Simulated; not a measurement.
# G0W0 on several functionals: GeSe (Pnma)

How much of the starting functional survives in the G0W0 gap of GeSe (Pnma)?

Main program and level: unnamed code; G0W0 on several functionals, plane waves, PAW.

The database entry behind the starting cell differs from later determinations by our own check (about 0.3 % short), so it need not match the best structure at ambient conditions.

### Step 1. Set-up

It takes space group Pnma (No. 62, orthorhombic). The conventional cell has a = 10.790 Å, b = 3.820 Å, c = 4.380 Å, α = 90.00°, β = 90.00°, γ = 90.00°. Nearest to Ge lie 3 Se at 2.54 to 2.58 Å. Nearest to Se lie 3 Ge at 2.54 to 2.58 Å. Farther neighbours and most contacts between anions are not listed.

Coordinates:

```cif
data_structure
_symmetry_space_group_name_H-M 'Pnma'
_symmetry_Int_Tables_number 62
_cell_length_a 10.7900
_cell_length_b 3.8200
_cell_length_c 4.3800
_cell_angle_alpha 90.000
_cell_angle_beta 90.000
_cell_angle_gamma 90.000
_cell_volume 180.53
loop_
_atom_site_label
_atom_site_type_symbol
_atom_site_symmetry_multiplicity
_atom_site_Wyckoff_symbol
_atom_site_fract_x
_atom_site_fract_y
_atom_site_fract_z
_atom_site_occupancy
Ge1 Ge 4 c 0.12100 0.75000 0.89400 1
Se1 Se 4 c 0.85200 0.75000 0.49700 1
```

The cell and positions come from the Crystallography Open Database and are kept as given unless a step says otherwise. The default PAW set here is soft_2. Its files were made with PBE.

### Step 2. G0W0 on PBEsol

G0W0 replaces the xc potential by the self-energy, built once from these orbitals. Only a window of levels is corrected, while the sums run over the empty bands that the input names.

This step: G0W0 on PBEsol, plane waves, PAW.

File input.yaml:

```yaml
crystal:
  lattice:
    - [10.79, 0.0, 0.0]
    - [0.0, 3.82, 0.0]
    - [0.0, 0.0, 4.38]
  atoms:
    - { symbol: Ge, position: [0.121, 0.75, 0.894] }
    - { symbol: Ge, position: [0.621, 0.75, 0.606] }
    - { symbol: Ge, position: [0.379, 0.25, 0.394] }
    - { symbol: Ge, position: [0.879, 0.25, 0.106] }
    - { symbol: Se, position: [0.852, 0.75, 0.497] }
    - { symbol: Se, position: [0.352, 0.75, 0.003] }
    - { symbol: Se, position: [0.648, 0.25, 0.997] }
    - { symbol: Se, position: [0.148, 0.25, 0.503] }
kpoints:
  mp_grid: { grid: [2, 4, 4] }
hamiltonian:
  xc: pbesol
scf:
  occupations: { method: fixed }
gw:
  n_empty_bands: 1159
  ecut_chi: 200.0
  qp_bands: [v2, c2]
  qp_kpoints: band_edges
  screening: { model: contour_deformation }
```

On the command line:

```sh
> dft run input.yaml --threads 3 --pin off --max-ram 64512MiB --backend cuda --events-out ev --progress --plain --runs-dir out --devices 1 --max-vram 24GiB  # rebuilt from the run's record
```

Numbers of over 12 decimals in the logs are rounded to 6 here.

Log:

```text
GPUs: using 1 of 1 available (devices: 1).
Engine: dft, x86_64-unknown-linux-gnu
Pseudopotentials: kind: paw
Pseudopotential: Ge, paw, valence charge 14, recommended cutoff 420 eV (normal), Ge.paw
Pseudopotential: Se, paw, valence charge 16, recommended cutoff 420 eV (normal), Se.paw
Functional definition: PBEsol
  exchange = pbesol_x
  correlation = pbesol_c
device memory: the entry about to start is reckoned to put 3.3 GiB on a device that reports 66.2 GiB free (of which the cap on the GPU budget leaves the run 24.0 GiB)
GPU FFT provider: cuFFT
GPU libraries: cuBLAS 13.8.1, cuFFT 12.4.0, cuSOLVER 12.3.2
Crystal: 8 atoms, lattice volume = 180.534 Å³
Basis set: ecut = 420 eV, 3547 PW (Γ)
Bands: 72, of which v1, the nominal top of the filled ones, is band 60 counted from 1 (59 counted from 0)
Symmetry: 8 space group operations
Space group: Pnma (ITA 62), of the structure as read, at distance tolerance 5.7e-5 Å
k-points: 18 of 32
Non-local potential: Ge, projectors of the file, l = 0: 2, l = 1: 2, l = 2: 3, l = 3: 1
Non-local potential: Se, projectors of the file, l = 0: 2, l = 1: 2, l = 2: 3, l = 3: 1
PAW form: soft (Blöchl's): semilocal exchange-correlation on the pseudo side does not see the compensation charge
PAW frozen core: Ge, regenerated for the run's functional, and the local potential with it (the file was generated under x = pbe(κ = 0.804, μ = 0.219515), c = pbe(β = 0.066725))
PAW frozen core: Se, regenerated for the run's functional, and the local potential with it (the file was generated under x = pbe(κ = 0.804, μ = 0.219515), c = pbe(β = 0.066725))
PAW one-centre angular grid: Ge, 590 points (default); XC on 64 Gauss nodes
PAW one-centre angular grid: Se, 590 points (default); XC on 64 Gauss nodes
Initial density: superposition of atomic densities (neutral atoms: chi_scale 0, normalization atom), corrected by the library's trained network
Initial wavefunctions: pseudopotential atomic-orbital guess
GPU buffer pool allocated for 60750 grid points (all kernels)
GPU transforms: local potential and band sums: pruned to the plane-wave sphere, on 75×25×30
Functional: x = pbesol(κ = 0.804, μ = 0.123457), c = pbesol(β = 0.046)
SCF iter   1: F=—  HF=-38712.678703 eV  |F-HF|=—  |Δ(HF+E_count)|=         —  Δρ=2.68e-3  dr2=1.92e-2  ethr=1.77e-3  ⟨swp⟩=4.8  Hψ=3900  notcnv=0  defer=170
preconditioner: auto → Resta (q_TF=auto, 2.549 Å⁻¹)  ε∞=2.8  [insulator: Δε(μ)=0.650 eV  Ē_g=18.657 eV  n_scr=56 (ndim 8)  ℏωp=24.7 eV  f_vac=0.000  ε∞_Penn≈2.8]
SCF iter   2: F=—  HF=-38712.670879 eV  |F-HF|=—  |Δ(HF+E_count)|=   7.82e-3  Δρ=1.17e-3  dr2=2.35e-3  ethr=1.60e-5  ⟨swp⟩=3.0  Hψ=2618  notcnv=0  defer=174
SCF iter   3: F=—  HF=-38712.670882 eV  |F-HF|=—  |Δ(HF+E_count)|=   3.72e-6  Δρ=5.19e-4  dr2=4.26e-4  ethr=1.96e-6  ⟨swp⟩=2.0  Hψ=1433  notcnv=0  defer=174
SCF iter   4: F=—  HF=-38712.670934 eV  |F-HF|=—  |Δ(HF+E_count)|=   5.13e-5  Δρ=6.44e-5  dr2=7.43e-6  ethr=3.55e-7  ⟨swp⟩=2.0  Hψ=1554  notcnv=0  defer=103
SCF iter   5: F=—  HF=-38712.670937 eV  |F-HF|=—  |Δ(HF+E_count)|=   3.32e-6  Δρ=2.08e-5  dr2=5.35e-7  ethr=6.19e-9  ⟨swp⟩=2.0  Hψ=1914  notcnv=0  defer=102
SCF iter   6: F=—  HF=-38712.670938 eV  |F-HF|=—  |Δ(HF+E_count)|=   5.78e-7  Δρ=1.03e-5  dr2=1.77e-7  ethr=8.33e-11  ⟨swp⟩=8.4  Hψ=4860  notcnv=0
SCF iter   7: F=-38712.670937 eV  HF=-38712.670937 eV  |F-HF|=4.37e-11  |Δ(HF+E_count)|=   9.22e-8  Δρ=1.43e-6  dr2=3.16e-9  ethr=8.33e-11  ⟨swp⟩=3.0  Hψ=3044  notcnv=0
SCF 1 converged in 7 iterations: F = -38712.670937 eV  dr2 = 3.16e-9
  greatest PAW one-centre occupation: 1.000 electrons in one spin orbital (limit 2), on the Se atom at site 7 (counted from 0), in its partial waves of l = 2
device memory: the entry about to start is reckoned to put 4.1 GiB (of the 4.2 GiB reckoned in all, the device holds 0.1 GiB already) on a device that reports 66.1 GiB free (of which the cap on the GPU budget leaves the run 23.9 GiB)
NSCF: frozen V_eff on 18 k-points
the band table was solved once the SCF had ended and its energy, with any forces and stress, was formed, with the checks that follow a solve (4731 applications of the Hamiltonian). They found nothing against the state; the energy, forces and stress were not computed again (output.eigenvalues in the input reference)
device memory: the entry about to start is reckoned to put 8.2 GiB on a device that reports 66.1 GiB free (of which the cap on the GPU budget leaves the run 24.0 GiB)
NSCF: frozen V_eff on 18 k-points
G₀W₀ screening: q 1/18
[... further progress lines ...]
SCF converged after 7 iterations
Free energy (F): -38712.670937 eV
Harris-Foulkes:  -38712.670937 eV  (|F-HF|=4.37e-11)
Internal energy: -38712.670937 eV  (E = F + TS)
E sigma→0 (E₀):  -38712.670937 eV
Fermi energy:    8.662057 eV
--- Per-component energies (eV) ---
  E_band       = -2068.633701
  E_kinetic    = 912.951175
  E_local      = -18650.735946  (includes V_loc(G=0)·N_el)
  E_nonlocal   = -706.141471
  E_hartree    = 8686.336809
  E_xc         = -712.614660
  E_vxc        = -649.765750  (∫ρ·V_xc dr)
  E_paw        = -15369.260854  (= ΣΔE_a)
  E_vpaw       = -347.611485  (= ΣTr[D̂ρ^β])
  E_aug_tail   = -0.001235  (compensation charges beyond the density's cutoff)
  E_ewald      = -12880.910302
  E_core_change = 7.705547  (= ΣΔE_core)
  E_smearing   = -0.000000  (= −TS)
  E_closure    = -0.000000  (closes the sum)
  Σ components = -38712.670937   (vs F -38712.670937, Δ=0.00e0)
--- Band table (eV; the first three rows and the last of 18) ---
  k-point 0: bands = [... 56 lower, 7.4336, 7.6429, 7.9244, 8.6621, 9.3435, 11.3431, 11.4259, 11.4780, ... 8 higher]
  k-point 1: bands = [... 56 lower, 7.3856, 7.7351, 8.4163, 8.5307, 9.7443, 10.2209, 10.8106, 11.1374, ... 8 higher]
  k-point 2: bands = [... 56 lower, 7.7198, 7.7198, 8.3481, 8.3481, 10.0584, 10.0584, 10.8104, 10.8104, ... 8 higher]
  k-point 17: bands = [... 56 lower, 7.2527, 7.2527, 7.2527, 7.2527, 11.2561, 11.2561, 11.2561, 11.2561, ... 8 higher]
--- G₀W₀: contour deformation, 8 samples at zero and on the imaginary axis and 1 off it, 32 q-points, 1159 empty bands' worth ---
  eigenvalues of the whole cell's RPA ε∞ on this k-mesh (on a slab, of 1 + 4πα/V) = 13.5667, 14.5537, 23.2537; static W/v taken at q = 0 is 0.061666
  bands read: the sum over 1219 bands ends inside a degenerate multiplet in 14 slots, whose members it reads at an even weight; the widest, k=15: bands 1217 to 1220 (counted from 1) at 3/4 each
  gw.qp_kpoints: band_edges: 11 of 18 stored k-points solved, in 1 pass; an edge of the gap read off the rows below is read off those points alone
    valence top: of the k-points left out ik 10 came nearest to being solved in a further pass, in band 60 (counted from 1, as in the quasiparticle table): it holds the edge there only if its correction is more favourable than any solved in that band by at least 0.460 eV; those differ by 0.123 eV
    conduction bottom: of the k-points left out ik 5 came nearest to being solved in a further pass, in band 62 (counted from 1, as in the quasiparticle table): it holds the edge there only if its correction is more favourable than any solved in that band by at least 1.082 eV; those differ by 0.060 eV
    ik  band        ε_KS         Σx   Σc(E_QP)       V_xc       Z   E_QP_lin       E_QP  E_QP is
     0    59      7.9244   -16.2406     1.2795   -14.4311  0.7433     7.3877     7.3945  root
     0    60      8.6621   -16.4209     0.7820   -15.1456  0.7533     8.1646     8.1687  root
     0    61      9.3435    -8.6778    -3.5966   -12.2594  0.7714     9.3285     9.3285  root
     0    62     11.3431    -7.8878    -4.1638   -12.0352  0.7627    11.3267    11.3267  root
     1    59      8.4163   -16.6229     0.8636   -15.2642  0.7519     7.9168     7.9213  root
     1    60      8.5307   -16.3376     0.6573   -15.2078  0.7531     8.0545     8.0582  root
     1    61      9.7443    -8.7069    -3.7437   -12.4569  0.7695     9.7505     9.7505  root
     1    62     10.2209    -9.4739    -3.8139   -13.3098  0.7693    10.2429    10.2429  root
     2    59      8.3481   -15.6384     0.3877   -14.8358  0.7568     7.9305     7.9333  root
     2    60      8.3481   -15.6384     0.3877   -14.8358  0.7568     7.9305     7.9333  root
     2    61     10.0584    -9.9770    -3.5661   -13.5095  0.7678    10.0248    10.0248  root
     2    62     10.0584    -9.9770    -3.5661   -13.5095  0.7678    10.0248    10.0248  root
     3    59      7.9772   -15.8479     1.0076   -14.3296  0.7475     7.4607     7.4666  root
     3    60      8.1815   -16.1648     0.7478   -14.9202  0.7517     7.6802     7.6847  root
     3    61      9.7911    -8.6755    -3.8261   -12.5164  0.7697     9.8060     9.8059  root
     3    62      9.8606    -8.8260    -3.6946   -12.5200  0.7698     9.8600     9.8600  root
     4    59      7.7071   -15.9479     1.1416   -14.2913  0.7438     7.1861     7.1921  root
     4    60      8.0631   -16.0175     0.9197   -14.5960  0.7496     7.5563     7.5615  root
     4    61      9.7092    -9.4140    -3.7139   -13.1453  0.7709     9.7266     9.7266  root
     4    62     10.3560    -8.6285    -3.9079   -12.5491  0.7654    10.3687    10.3687  root
     6    59      7.5257   -16.1284     1.1186   -14.5013  0.7446     7.0114     7.0173  root
     6    60      7.5257   -16.1284     1.1186   -14.5013  0.7446     7.0114     7.0173  root
     6    61      9.8310    -8.3438    -3.7006   -12.0324  0.7714     9.8190     9.8190  root
     6    62      9.8310    -8.3438    -3.7006   -12.0324  0.7714     9.8190     9.8190  root
[...]
12    59      8.2563   -16.4349     0.9177   -15.0053  0.7510     7.7396     7.7445  root
    12    60      8.2563   -16.4349     0.9177   -15.0053  0.7510     7.7396     7.7445  root
    12    61     10.2414    -9.2136    -3.8032   -13.0160  0.7657    10.2406    10.2406  root
    12    62     10.2414    -9.2136    -3.8032   -13.0160  0.7657    10.2406    10.2406  root
    15    59      7.1311   -15.5132     1.1556   -13.8607  0.7407     6.6278     6.6343  root
    15    60      7.1311   -15.5132     1.1556   -13.8607  0.7407     6.6278     6.6343  root
    15    61     10.1868    -9.3735    -3.7903   -13.1591  0.7669    10.1822    10.1822  root
    15    62     10.1868    -9.3735    -3.7903   -13.1591  0.7669    10.1822    10.1822  root
```

The job ended after 1.8 min (1 × NVIDIA H100 80GB HBM3 (shared by 3 runs) with 3 threads of AMD EPYC 7R13 (Zen 3), shared host; peak memory 6.5 GiB; 3.2 min of CPU time).

The column dr2 measures how far the density is from self-consistency, as an energy; F and HF (Harris–Foulkes) agree once it is small.

Numbers from this step:

| Quantity | Value |
| --- | --- |
| bands summed | 1219 |
| RPA ε∞ on this mesh (eigenvalues) | 13.57, 14.55, 23.25 |
| plane waves in the screening matrix | 1167 |
| q-points in the mesh | 32 |
| G0W0 gap on the mesh | 1.160 eV |
| k of the valence top | 0, 0, 0 |
| k of the conduction bottom | 0, 0, 0 |
| starting gap on the mesh | 0.6815 eV |
| Z at the valence top | 0.7533 |
| Z at the conduction bottom | 0.7714 |
| least direct G0W0 gap on the computed points | 1.160 eV |

The gap on the mesh goes from 0.68 eV to 1.16 eV, a correction of +0.48 eV. Between the two edge states, bare exchange in place of the xc potential would open the gap by 4.86 eV, and correlation takes back 4.38 eV.

(Part 1 of 2 ends here.)

[Paths, hosts, dates, memory and timing lines, banners, echoed tables and standing remarks are left out of the program output.]

[Logs are printed without paths, hosts, clocks, repeated set-up lines and the standing remarks that a program may print on its own settings, such as how far it seeks lower states.]

[Runs of the session that timed out or met a known fault of the program may be left out.]

[Cells called generated may have been cut or substituted from an entry of the Crystallography Open Database or the Materials Project.]

[Hosts, paths, dates, database ids (printed as entryN), source tags and the programs' standing remarks are cut or masked in the printed files.]
